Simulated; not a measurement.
# ScAl2 with Si on a Al site: unfolded bands, part 2 of 3

Wanted: the spectral function A(k,E) of ScAl2 with Si on a Al site along the parent's path.

DFT, PBEsol, plane-wave PAW, default files, scalar-relativistic.

So far. Step 2 (The host crystal): The run ends at a pressure of -1.03 GPa.

## (4) Unfolding onto the small cell

The supercell folds the bands of 4 small cells together. Projecting each state on the small cell's wave vectors undoes that and gives the initial-state part of what angle-resolved photoemission maps, without matrix elements.

input.yaml reads:

```yaml
crystal:
  lattice:
    - [7.5553053698, 0.0, 0.0]
    - [0.0, 7.5553053698, 0.0]
    - [0.0, 0.0, 7.5553053698]
  atoms:
    - { symbol: Sc, position: [0.2487142021, 0.2487142021, 0.2517879503] }
    - { symbol: Sc, position: [0.7499604414, 0.7499604414, 0.2499604414] }
    - { symbol: Sc, position: [0.7517879503, 0.2487142021, 0.7487142021] }
    - { symbol: Sc, position: [0.2487142021, 0.7517879503, 0.7487142021] }
    - { symbol: Sc, position: [0.0012857979, 0.0012857979, -0.0017879503] }
    - { symbol: Sc, position: [0.5000395586, 0.5000395586, 3.95586e-05] }
    - { symbol: Sc, position: [0.4982120497, 0.0012857979, 0.5012857979] }
    - { symbol: Sc, position: [0.0012857979, 0.4982120497, 0.5012857979] }
    - { symbol: Al, position: [0.3744948109, 0.3744948109, 0.6254079772] }
    - { symbol: Al, position: [0.8755051891, 0.8755051891, 0.6245920228] }
    - { symbol: Al, position: [0.8756999873, 0.3743000127, 0.125] }
    - { symbol: Al, position: [0.3743000127, 0.8756999873, 0.125] }
    - { symbol: Al, position: [0.3743000127, 0.625, 0.3756999873] }
    - { symbol: Al, position: [0.8755051891, 0.1245920228, 0.3755051891] }
    - { symbol: Al, position: [0.8756999873, 0.625, 0.8743000127] }
    - { symbol: Al, position: [0.3744948109, 0.1254079772, 0.8744948109] }
    - { symbol: Al, position: [0.625, 0.3743000127, 0.3756999873] }
    - { symbol: Al, position: [0.1245920228, 0.8755051891, 0.3755051891] }
    - { symbol: Al, position: [0.1254079772, 0.3744948109, 0.8744948109] }
    - { symbol: Al, position: [0.625, 0.8756999873, 0.8743000127] }
    - { symbol: Al, position: [0.625, 0.625, 0.625] }
    - { symbol: Si, position: [0.125, 0.125, 0.625] }
    - { symbol: Al, position: [0.125, 0.625, 0.125] }
    - { symbol: Al, position: [0.625, 0.125, 0.125] }
kpoints:
  mp_grid: { grid: [4, 4, 4] }
scf:
  occupations: { method: fermi_dirac, width: 0.05 }
  n_extra_bands: 25
hamiltonian:
  xc: pbesol
  pseudopotentials: { kind: paw }
output:
  forces: true
  stress: true
  dos:
    projected:
      site_lists:
        Sc1: [0, 2, 3, 4, 6, 7]
        Sc2: [1, 5]
        Al9: [8, 9, 13, 15, 17, 18]
        Al11: [10, 11, 12, 14, 16, 19]
        Al21: [20, 22, 23]
        Si22: [21]
    de: 0.05
    e_range: [-30, 12]
    method: { smearing: { sigma: 0.1, scheme: gaussian } }
  eigenstates:
    kpoints:
      - [0.0, 0.0, 0.0]
      - [0.0, 0.1, 0.0]
      - [0.0, 0.2, 0.0]
      - [0.0, 0.3, 0.0]
      - [0.0, 0.4, 0.0]
      - [0.0, 0.5, 0.0]
      # [... 32 more points ...]
      - [0.25, 0.0, 0.0]
      - [0.125, 0.0, 0.0]
    e_range: [-9.0, 4.0]
    unfold: { supercell_matrix: [[-1, 1, 1], [1, -1, 1], [1, 1, -1]] }
```

Run with:

```bash
$ dft run input.yaml --threads 2 --pin off --max-ram 6144MiB --backend cpu --events-out ev --progress --plain --runs-dir out
```

Numbers of over 12 decimals in the logs are rounded to 6 here.

Output:

```text
[...]
Crystal: 24 atoms, lattice volume = 431.277 Å³
Basis set: ecut = 420 eV, 8385 PW (Γ), exchange–correlation on 108×108×108 points (8 copies of the dense FFT grid, shifted against one another)
Bands: 94, of which v1, the nominal top of the filled ones, is band 69 counted from 1 (68 counted from 0)
Symmetry: 12 space group operations
[...]
k-points: 13 of 64
[...]
SCF iter   1: F=—  HF=-25392.693777 eV  |F-HF|=—  |Δ(HF+E_count)|=         —  Δρ=3.14e-3  dr2=4.52e-2  ethr=1.77e-3  ⟨swp⟩=6.6  Hψ=5684  notcnv=0  defer=4
[...]
SCF iter   6: F=-25392.686313 eV  HF=-25392.686313 eV  |F-HF|=2.84e-8  |Δ(HF+E_count)|=   1.44e-7  Δρ=3.11e-6  dr2=4.91e-8  ethr=7.30e-11  ⟨swp⟩=12.0  Hψ=5316  notcnv=0
SCF 1 converged in 6 iterations: F = -25392.686313 eV  dr2 = 4.91e-8
[...]
NSCF: frozen V_eff on 40 k-points
SCF converged after 6 iterations
Free energy (F): -25392.686313 eV
[...]
Internal energy: -25392.564357 eV  (E = F + TS)
E sigma→0 (E₀):  -25392.625335 eV
Entropy (-TS):   -0.121956 eV (-5.081 meV/atom)
Fermi energy:    9.021446 eV
[...]
--- Forces (eV/Å), atoms counted from 1 ---
  atom   1  Sc     0.00066130     0.00066130    -0.00132238
  atom   2  Sc     0.00074109     0.00074109     0.00074109
  atom   3  Sc    -0.00132238     0.00066130     0.00066130
  atom   4  Sc     0.00066130    -0.00132238     0.00066130
  atom   5  Sc    -0.00066130    -0.00066130     0.00132238
  atom   6  Sc    -0.00074109    -0.00074109    -0.00074109
  atom   7  Sc     0.00132238    -0.00066130    -0.00066130
  atom   8  Sc    -0.00066130     0.00132238    -0.00066130
  atom   9  Al    -0.00149807    -0.00149807     0.00005826
  atom  10  Al     0.00149807     0.00149807    -0.00005826
  atom  11  Al     0.00274849    -0.00274849     0.00000000
  atom  12  Al    -0.00274849     0.00274849    -0.00000000
  atom  13  Al    -0.00274849     0.00000000     0.00274849
  atom  14  Al     0.00149807    -0.00005826     0.00149807
  atom  15  Al     0.00274849     0.00000000    -0.00274849
  atom  16  Al    -0.00149807     0.00005826    -0.00149807
  atom  17  Al     0.00000000    -0.00274849     0.00274849
  atom  18  Al    -0.00005826     0.00149807     0.00149807
  atom  19  Al     0.00005826    -0.00149807    -0.00149807
  atom  20  Al     0.00000000     0.00274849    -0.00274849
  atom  21  Al     0.00000000     0.00000000     0.00000000
  atom  22  Si     0.00000000    -0.00000000     0.00000000
  atom  23  Al     0.00000000    -0.00000000     0.00000000
  atom  24  Al     0.00000000    -0.00000000    -0.00000000
  max |Σ_I F_I| component: 8.67e-19 eV/Å
--- Stress (GPa, compression-positive) ---
       -2.041537      -0.015881      -0.015881
       -0.015881      -2.041537      -0.015881
       -0.015881      -0.015881      -2.041537
  P = ⅓ Tr σ = -2.0415 GPa (-20.415 kbar)
--- Band table (eV; the first three rows and the last of 13) ---
  k-point 0: bands = [... 65 lower, 9.2765, 9.2806, 9.4348, 9.6489, 9.6595, 9.6595, 9.6737, 9.6737, ... 21 higher]
  k-point 1: bands = [... 65 lower, 8.8619, 9.2140, 9.2547, 9.3613, 9.4799, 9.4839, 9.4989, 9.8154, ... 21 higher]
  k-point 2: bands = [... 65 lower, 8.3701, 8.4092, 8.4117, 9.3205, 9.4288, 9.4358, 9.4436, 10.0172, ... 21 higher]
  k-point 12: bands = [... 65 lower, 8.7638, 8.8512, 8.8560, 8.8560, 8.8566, 8.8722, 8.8722, 10.5174, ... 21 higher]
```

Wall time 2.6 min (2 threads of Arm Neoverse N1, shared host); peak memory 1.5 GiB.

This step gave:

- pressure: -2.042 GPa
- zero of energy: Fermi level
- share of occupied states in no projected shell: 0.0083 of the occupied states in the window
- DOS at the Fermi level: 15.52 states/eV/cell

A(k,E), total over k along the path and E. Zero: Fermi level.

Values in eV⁻¹, 12 rows by 16 columns, each cell a mean:
```
3.3 3.2 1.8 0.4 0.5 1.2 1.8 2.9 3.3 3.3 3.8 3.3 1.6 1.4 1.4 0.5
0.6 1.9 3.2 3.0 2.8 2.6 2.0 2.3 1.3 0.7 1.4 1.7 2.6 2.7 2.5 2.7
1.0 0.3 1.3 4.2 4.0 2.1 1.8 0.7 0.7 1.0 0.5 0.8 1.2 1.7 2.2 4.3
0.2 1.6 2.5 0.7 1.1 2.1 1.9 1.7 0.6 0.2 1.5 2.5 2.0 1.4 0.9 0.9
2.5 2.4 0.5 0.1 0.2 1.1 1.8 2.0 2.8 2.3 2.2 1.7 1.6 1.9 2.3 0.1
4.4 1.4 0.8 0.2 0.6 0.5 1.0 1.8 3.2 4.7 1.7 0.6 0.8 1.3 0.9 0.6
1.0 2.4 1.8 2.0 1.5 1.1 0.9 1.1 1.4 0.9 2.5 2.6 1.7 0.3 0.2 1.5
1.0 0.6 1.4 1.8 1.4 0.9 0.4 0.8 0.8 0.9 0.4 0.4 1.0 1.0 0.7 1.7
0.1 0.7 0.3 0.2 0.5 0.9 0.9 0.6 0.4 0.1 0.5 0.1 0.1 0.9 1.3 0.3
0.0 0.1 0.7 0.1 0.1 0.2 0.4 0.6 0.0 0.0 0.3 0.4 0.1 0.2 0.1 0.1
0.0 0.0 0.2 1.1 1.3 1.1 0.7 0.1 0.0 0.0 0.0 0.5 0.8 0.9 1.3 1.3
0.1 0.1 0.3 0.7 0.5 0.7 0.8 0.2 0.1 0.1 0.1 0.5 0.9 0.9 0.5 0.5
```
Columns: k along the path (Å⁻¹) from 0 to 3.73 (not evenly spaced); rows upwards: E (eV) from -8.7 to 2.68.

Peaks of A(k,E) at the labelled points: for each region the eleven nearest the zero at most, each over 6 % of that point's highest, less those above the energy where the solved bands run out; weight and spread sum the levels within three half widths or 0.3 eV, so near peaks share levels. Peaks of the spectral function, the first 40 of 55 rows:

```
point  weight on  E (eV)  A (1/eV)  weight near the peak  rms spread of levels (eV)
    Γ      total   -4.22     2.986                 0.939                      0.033
    Γ      total   -2.62      11.5                 5.812                      0.102
    Γ      total   -1.78      6.59                 1.975                          0
    Γ      total    0.26     3.272                 1.029                      0.033
    Γ      total    2.08     7.179                 2.948                      0.088
    X      total   -8.58     0.958                  0.28                          0
    X      total   -7.56     4.397                 1.665                      0.092
    X      total   -4.76     1.268                 0.313                          0
    X      total   -4.36     2.735                 1.687                      0.122
    X      total   -4.12      3.78                 1.687                      0.122
    X      total   -3.58     4.939                 1.954                      0.061
    X      total    0.24     5.716                 2.324                      0.107
    X      total    0.66     9.125                 4.656                      0.138
    X      total     0.8     8.589                 5.658                      0.146
    X      total    0.96      7.84                  3.66                        0.1
    U      total   -2.56     0.302                 0.044                       0.09
    U      total   -1.92     2.734                  0.88                      0.076
    U      total    -1.4     0.637                 0.187                      0.165
    U      total   -0.82     4.508                 1.791                      0.061
    U      total    -0.1     3.427                 1.175                      0.091
    U      total    0.68     4.661                 1.977                      0.072
    U      total    0.76     4.702                 1.977                      0.072
    U      total    1.14     4.106                  2.02                      0.125
    U      total    1.38     3.904                 2.007                      0.121
    U      total    2.02     3.292                 0.995                       0.03
    U      total    2.68     0.707                 0.241                      0.108
    K      total   -2.56     0.302                 0.044                       0.09
    K      total   -1.92     2.734                  0.88                      0.076
    K      total    -1.4     0.637                 0.187                      0.165
    K      total   -0.82     4.508                 1.791                      0.061
    K      total    -0.1     3.427                 1.175                      0.091
    K      total    0.68     4.661                 1.977                      0.072
    K      total    0.76     4.702                 1.977                      0.072
    K      total    1.14     4.106                  2.02                      0.125
    K      total    1.38     3.904                 2.007                      0.121
    K      total    2.02     3.292                 0.995                       0.03
    K      total    2.68     0.707                 0.241                      0.108
    L      total   -8.46      3.17                  0.99                      0.001
    L      total   -7.34     2.719                 0.855                      0.024
    L      total   -3.92     4.337                 2.928                      0.127
```

The DOS has structure finer than the step of the table below, so its rows give means over 1 eV, whole bins alone (the curve runs from -29.8 to 2.42 eV). Peaks (eV: height): total -27.9: 180, 1.6: 28.8; Al 3p -2.7: 8.10, -1.8: 10.3, -0.8: 8.13, -0.4: 5.78; Sc 3d 0.4: 11.3, 1.2: 15.3, 1.6: 18.8, 2.3: 15.1; Al 3s -8.8: 2.51, -8.4: 3.48, -7.0: 2.21, -3.7: 2.91; Sc 4s -5.1: 1.12, 0.0: 1.47, 1.1: 1.30, 1.5: 1.63.

* holds the states left over by the projection beside any projected weight of its own. Table of DOS by E, zero at the Fermi level; means over each step; 7 of 9 lines; values in states/eV/cell:

```
E (eV)   total   Al 3p   Sc 3d   Al 3s   Sc 4s    Si 3p  Sc 4p*
   -29       0       0       0       0       0        0       0
   -28    48.0   0.396  0.0444  0.0371  0.0384   0.0179       0
   -27  0.0201  5.8e-5       0       0  4.9e-6   1.9e-6       0
   -26       0       0       0       0       0        0       0
   -25       0       0       0       0       0        0       0
   -24       0       0       0       0       0        0       0
   -23       0       0       0       0       0        0       0
   -22       0       0       0       0       0        0       0
   -21       0       0       0       0       0        0       0
   -20       0       0       0       0       0        0       0
   -19       0       0       0       0       0        0       0
   -18       0       0       0       0       0        0       0
   -17       0       0       0       0       0        0       0
   -16       0       0       0       0       0        0       0
   -15       0       0       0       0       0        0       0
   -14       0       0       0       0       0        0       0
   -13       0       0       0       0       0        0       0
   -12       0       0       0       0       0        0       0
   -11       0       0       0       0       0        0       0
   -10    1.90   0.476  0.0318   0.589   0.269  0.00131  0.0153
    -9    2.43   0.713  0.0500    1.17   0.285   0.0605  0.0255
    -8    4.17    1.66   0.177    1.91   0.174    0.138  0.0552
    -7    4.99    2.57   0.331    1.57   0.189    0.195  0.0465
    -6    2.19    1.21   0.155   0.575  0.0784    0.101  0.0192
    -5    7.23    3.94   0.427    1.43   0.703    0.492  0.0906
    -4    8.65    4.34    1.09    2.26   0.325    0.419   0.140
    -3    9.10    5.38    1.33    1.05   0.502    0.636   0.152
    -2    12.4    7.40    3.02   0.769   0.385    0.506   0.242
    -1    11.9    5.22    4.64    1.00   0.334    0.272   0.380
     0    12.7    3.16    7.79   0.409   0.623    0.174   0.509
     1    17.1    2.42    11.3   0.858   0.926    0.189    1.35
```

Simulated valence spectra by photon energy, shown to 13 eV, since a deeper line would dwarf them at some energies; the 100 % can be that line's tail at the edge; this run's widths, added to any smearing of the DOS itself: Gaussian 0.15 eV, Lorentzian 0.1 eV plus 0.03 an eV of depth. Intensity against binding energy, zero at the Fermi level; values in % of the maximum within 13 eV:

```
binding energy (eV)  21.2 eV  40.8 eV  100 eV  1486.7 eV  9251.7 eV
               -1.0     1.16     1.19    1.31       2.47       1.56
               -0.5     2.91     2.95    3.08       4.02       2.69
                0.0     58.9     58.5    58.0       44.3       32.5
                0.5     73.8     74.5    75.7       69.5       48.2
                1.0     58.3     60.1    63.1       77.8       61.4
                1.5     45.4     47.9    51.8       67.3       50.8
                2.0     29.5     32.3    37.0       51.5       36.1
                2.5     23.4     26.9    33.0       64.7       52.6
                3.0     18.7     21.6    26.9       68.3       63.6
                3.5     16.0     18.1    21.9       70.2       70.0
                4.0     16.0     18.9    24.2       97.3       98.3
                4.5     10.7     13.4    18.3       81.9       85.8
                5.0     8.64     11.4    16.5       80.5       87.6
                5.5     4.18     5.62    8.30       43.4       47.3
                6.0     3.65     4.69    6.57       33.1       33.5
                6.5     4.15     5.38    7.60       40.5       41.5
                7.0     6.83     8.90    12.6       70.2       73.8
                7.5     5.01     6.54    9.30       57.7       60.9
                8.0     4.29     5.74    8.40       63.5       69.2
                8.5     4.66     6.38    9.63       85.0       96.6
                9.0     2.61     3.60    5.55       54.3       63.3
                9.5     2.00     3.01    4.75       50.8       60.3
               10.0     1.59     2.35    3.74       42.6       51.1
               10.5    0.407    0.573    1.00       10.8       10.9
               11.0    0.217    0.294   0.586       6.25       5.13
               11.5        -    0.199   0.453       4.98       3.42
               12.0        -    0.150   0.393       4.49       2.66
               12.5        -    0.120   0.361       4.31       2.26
```

Maxima picked by a test of local sharpness, so broad peaks and shoulders can be missing; peaks within 0.45 eV of a curve's cut are left out. Valence peaks, by row, the first 40 of 43 rows:

```
photon energy (eV)  binding energy (eV)  height (% of the maximum within 13 eV)  main shell  its share (%)
              21.2                  8.3                                   5.142       Al 3s          48.31
              21.2                 6.95                                   6.956       Sc 3d          60.54
              21.2                 3.75                                   19.93       Sc 3d          80.36
              21.2                 1.65                                   55.58       Sc 3d           93.8
              21.2                  0.8                                   77.92       Sc 3d          95.35
              21.2                 0.25                                     100       Sc 3d          97.81
              40.8                  8.3                                   6.994       Al 3s          47.73
              40.8                 6.95                                    9.04       Sc 3d          45.21
              40.8                 3.75                                   22.73       Sc 3d          68.39
              40.8                 1.65                                   58.86       Sc 3d          85.96
              40.8                  0.8                                   79.89       Sc 3d          90.25
              40.8                 0.25                                     100       Sc 3d          94.92
               100                27.85                                   200.6       Sc 3p          99.61
               100                  9.7                                   6.143       Si 3s          34.27
               100                 8.35                                   10.46       Al 3s          48.08
               100                 6.95                                   12.76       Al 3p          31.71
               100                 3.75                                   27.82       Sc 3d          52.94
               100                  2.2                                   34.75       Sc 3d           63.1
               100                 1.65                                   64.13       Sc 3d          74.75
               100                  0.8                                   83.25       Sc 3d          82.06
               100                 0.25                                     100       Sc 3d          89.94
              1487                27.85                                    3264       Sc 3p          99.94
              1487                  9.7                                   68.02       Si 3s          46.29
              1487                  8.4                                   88.69       Al 3s           78.8
              1487                    7                                   70.55       Al 3s          72.86
              1487                 5.05                                   81.18       Al 3s           56.3
              1487                  3.8                                   98.59       Al 3s           71.9
              1487                 2.75                                    72.3       Al 3s          44.23
              1487                 1.65                                   84.22       Al 3s          41.26
              1487                  0.8                                     100       Al 3s          45.02
              1487                 0.35                                   72.41       Sc 3d          35.73
              9252                27.85                                     994       Sc 3p          99.81
              9252                  9.7                                   82.19       Si 3s          47.97
              9252                  8.4                                     100       Al 3s          80.81
              9252                    7                                    74.1       Al 3s          80.21
              9252                 5.05                                   88.76       Al 3s          59.54
              9252                 4.05                                   98.39       Al 3s          81.32
              9252                  3.8                                   98.87       Al 3s          82.91
              9252                  3.1                                   64.62       Al 3s          61.18
              9252                  2.8                                   63.35       Al 3s          59.28
```

(Continued in part 3 of 3.)

[Logs are printed without paths, hosts, clocks, repeated set-up lines and the standing remarks that a program may print on its own settings, such as how far it seeks lower states.]

[Hosts, paths, dates, database ids (printed as entryN), source tags and the programs' standing remarks are cut or masked in the printed files.]

[Maps of the electrostatic potential energy from the program leave out the sawtooth potential of an applied field or a dipole correction, so their vacuum need not be flat; work functions include it.]
